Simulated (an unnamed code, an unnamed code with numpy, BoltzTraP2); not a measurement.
# Strain and the band edges of GaAs, part 2 of 2

Aim: how do the band edges of GaAs move and split under small strains?

unnamed code; DFT LDA, scalar-relativistic, plane waves, PAW.

So far. Step 7 (Strained cell: along z, -0.5 %): The run ends at a pressure of -1.58 GPa.

### 9. Strained cell: shear along [111], -0.5 %

The opposite sign, so that central differences cancel the even orders.

The cell differs from the one that the last finished run ended in (a 4.018 → 3.978 Å, b 4.018 → 3.978 Å, c 4.018 → 3.978 Å, α 59.3 → 60.7°, β 59.3 → 60.7°, γ 59.3 → 60.7°).

File input.yaml:

```yaml
crystal:
  lattice:
    - [-0.0282685, 2.81271575, 2.81271575]
    - [2.81271575, -0.0282685, 2.81271575]
    - [2.81271575, 2.81271575, -0.0282685]
  atoms:
    - { symbol: Ga, position: [0.0, 0.0, 0.0] }
    - { symbol: As, position: [0.75, 0.75, 0.75] }
kpoints:
  mp_grid: { grid: [8, 8, 8] }
hamiltonian:
  xc: lda
scf:
  occupations: { method: gaussian, width: 0.01 }
  n_extra_bands: 8
output:
  forces: true
  stress: true
  eigenvalues: true
  eigenstates:
    kpoints:
      - [0.0, 0.0, 0.0]
      - [0.0, 0.5, 0.0]
      - [0.5, 0.0, 0.0]
      - [0.0, 0.0, 0.5]
      - [0.5, 0.5, 0.5]
      - [0.0, 0.0, 0.0]
  write_potential: true
  volumetric_format: npy
relax:
  adjacent_minimum: "off"
  f_tol: 0.002
  max_steps: 30
```

The run is started by

```sh
> dft run input.yaml --threads 4 --pin off --max-ram 9216MiB --backend cpu --events-out ev --progress --plain --runs-dir out
```

Numbers of over 12 decimals in the logs are rounded to 6 here.

Log:

```text
[...]
Crystal: 2 atoms, lattice volume = 45.176 Å³
Basis set: ecut = 420 eV, 887 PW (Γ)
Bands: 22, of which v1, the nominal top of the filled ones, is band 14 counted from 1 (13 counted from 0)
Symmetry: 6 space group operations
[...]
k-points: 65 of 512 (time reversal used)
[...]
k-point 64: bands = [... 10 lower, -3.0940, 1.2073, 6.6573, 6.6573, 8.5789, 12.3962, 12.3962, 15.3635, ... 4 higher]
--- Relaxed structure (4 steps of the walk, 4 accepted, 0 SCFs on fresh bases) ---
  F+E_penalty+E_count = -8481.28256175 eV   max|allowed force component| = 1.983e-4 eV/Å
  atoms:
    - { symbol: Ga, position: [0.000663721, 0.000663721, 0.000663721] }
    - { symbol: As, position: [0.749336, 0.749336, 0.749336] }
[key lines of the parts left out:]
SCF converged after 2 iterations
Free energy (F): -8481.282562 eV
Fermi energy:    8.047300 eV
P = ⅓ Tr σ = -1.8952 GPa (-18.952 kbar)
```

It took 4.2 s on 4 threads of Intel Xeon Platinum 8375C at 2.90GHz (Ice Lake), shared host; peak memory 0.49 GiB; 15 s of CPU time.

From the run's Fermi level; bands 1 to 14 are filled. Levels at the listed points:

```csv
k1,k2,k3,band 12 (eV),band 13 (eV),band 14 (eV),band 15 (eV),band 16 (eV),band 17 (eV)
0,0,0,-0.2105,-0.2105,-0.1089,0.1089,3.458,3.458
0,0.5,0,-6.874,-1.322,-1.266,0.7176,4.413,4.478
0.5,0,0,-6.874,-1.322,-1.266,0.7176,4.413,4.478
0,0,0.5,-6.874,-1.322,-1.266,0.7176,4.413,4.478
0.5,0.5,0.5,-6.84,-1.39,-1.39,0.5316,4.349,4.349
0,0,0,-0.2105,-0.2105,-0.1089,0.1089,3.458,3.458
```

The relaxation ends 0.4 meV an atom lower, with a largest force component of 2.0e-4 eV/Å.

### 10. Deformation potentials

Levels of different cells share no zero. Differences between bands need none; single edges are taken against the potential at the nuclei and a deep semicore band.

This step: DFT LDA, scalar-relativistic, plane waves, PAW (unnamed code with numpy post-processing).

Numbers from this step:

| Quantity | Value |
| --- | --- |
| bulk modulus | 65.6 GPa |
| conduction volume potential | -8.543 eV, from the deepest semicore band |
| valence volume potential | -1.1 eV, from the deepest semicore band |
| C11 | 108 GPa |
| C12 | 44.3 GPa |
| C44 | 56 GPa |
| shear deformation potential b | -1.913 eV (Bir-Pikus, valence band at Γ) |
| shear deformation potential d | -4.183 eV (Bir-Pikus, valence band at Γ) |
| Ξu of the L valleys | 14.01 eV, Herring-Vogt Xi_u of that conduction valley |
| effective acoustic potentials | 8.54, 5.94 eV, electrons and holes, as the scattering model takes them: the volume part, with a shear part where a uniaxial potential or b and d were obtained; below cubic symmetry the r.m.s. over the strain directions that were run, each counted once |
| volume deformation potential of the gap | -7.443 eV, dE_gap/dlnV |
| pressure coefficient of the gap | 113.5 meV/GPa |

Central differences at +-0.005; hydro per unit volume strain; trig: xy = yz = xz; mean over a degenerate set; potential at the nuclei: smooth potential under a Gaussian of 0.2 Å, mean over atoms; neither reference gives absolute potentials. Deformation, by row:

```csv
strain,band,point,kx (Å⁻¹),ky (Å⁻¹),kz (Å⁻¹),"dE/d(strain), from the electrostatic potential at the nuclei (eV)",the same from the deepest semicore band (eV),lowest branch less the mean (eV),highest branch less the mean (eV)
hydro,conduction,Γ,0,0,0,-8.832,-8.543,-,-
hydro,conduction,L,-0.556,0.556,-0.556,-4.176,-3.886,-,-
hydro,valence,Γ,0,0,0,-1.389,-1.1,0,0
zz,conduction,Γ,0,0,0,-8.839,-8.54,-,-
zz,conduction,L,-0.556,0.556,-0.556,-4.181,-3.882,-,-
zz,valence,Γ,0,0,0,-1.395,-1.097,-3.827,1.913
trig,conduction,Γ,0,0,0,-0.303,-0.271,-,-
trig,conduction,L,-0.556,0.556,-0.556,-9.344,-9.312,-,-
trig,conduction,L,-0.556,-0.556,-0.556,28.01,28.04,-,-
trig,valence,Γ,0,0,0,0.084,0.116,-14.49,7.246
```

One per cent more volume, by uniform scaling, moves the gap of 0.28 eV by -74 meV.

### 11. Results

| Item | Value |
| --- | --- |
| bulk modulus | 65.6 GPa |
| conduction volume potential | -8.543 eV, from the deepest semicore band |
| valence volume potential | -1.1 eV, from the deepest semicore band |
| C11 | 108 GPa |
| C12 | 44.3 GPa |
| C44 | 56 GPa |
| shear deformation potential b | -1.913 eV (Bir-Pikus, valence band at Γ) |
| shear deformation potential d | -4.183 eV (Bir-Pikus, valence band at Γ) |
| Ξu of the L valleys | 14.01 eV, Herring-Vogt Xi_u of that conduction valley |
| effective acoustic potentials | 8.54, 5.94 eV, electrons and holes, as the scattering model takes them: the volume part, with a shear part where a uniaxial potential or b and d were obtained; below cubic symmetry the r.m.s. over the strain directions that were run, each counted once |
| volume deformation potential of the gap | -7.443 eV, dE_gap/dlnV |
| pressure coefficient of the gap | 113.5 meV/GPa |

In words: The gap changes by -7.44 eV per unit of uniform volume strain, and by 114 meV per GPa of hydrostatic pressure. Uniform shrinking of the cell opens the gap. Strain of the matching symmetry splits the higher L valleys, which are nearly empty at low doping. Differences between bands need no reference. Shifts of a single edge depend on the reference, and neither one used here is absolute. Spin–orbit coupling is left out, which can shift and split bands of the heavier elements. The cell is held at the given size, where this functional leaves a pressure of -1.9 GPa; gaps, masses and elastic constants belong to that cell.

Calculation against experiment:

| quantity | measured | LDA |
| --- | --- | --- |
| band gap (direct gap) (eV) | 1.412 | 0.28 (-1.13 eV) |

Measured values from arxiv:0805.2212 (2008).

Verdict: The band gap is off by -1.13 eV: a clear miss. Local and semilocal functionals usually give gaps below the measured ones. Zero-point and thermal motion shift the measured gap. No cell relaxation is part of this session.

[Launcher and loader lines and one remark on files are left out of these logs.]

[Logs are printed without paths, hosts, clocks, repeated set-up lines and the standing remarks that a program may print on its own settings, such as how far it seeks lower states.]

[Hosts, paths, dates, database ids (printed as entryN), source tags and the programs' standing remarks are cut or masked in the printed files.]
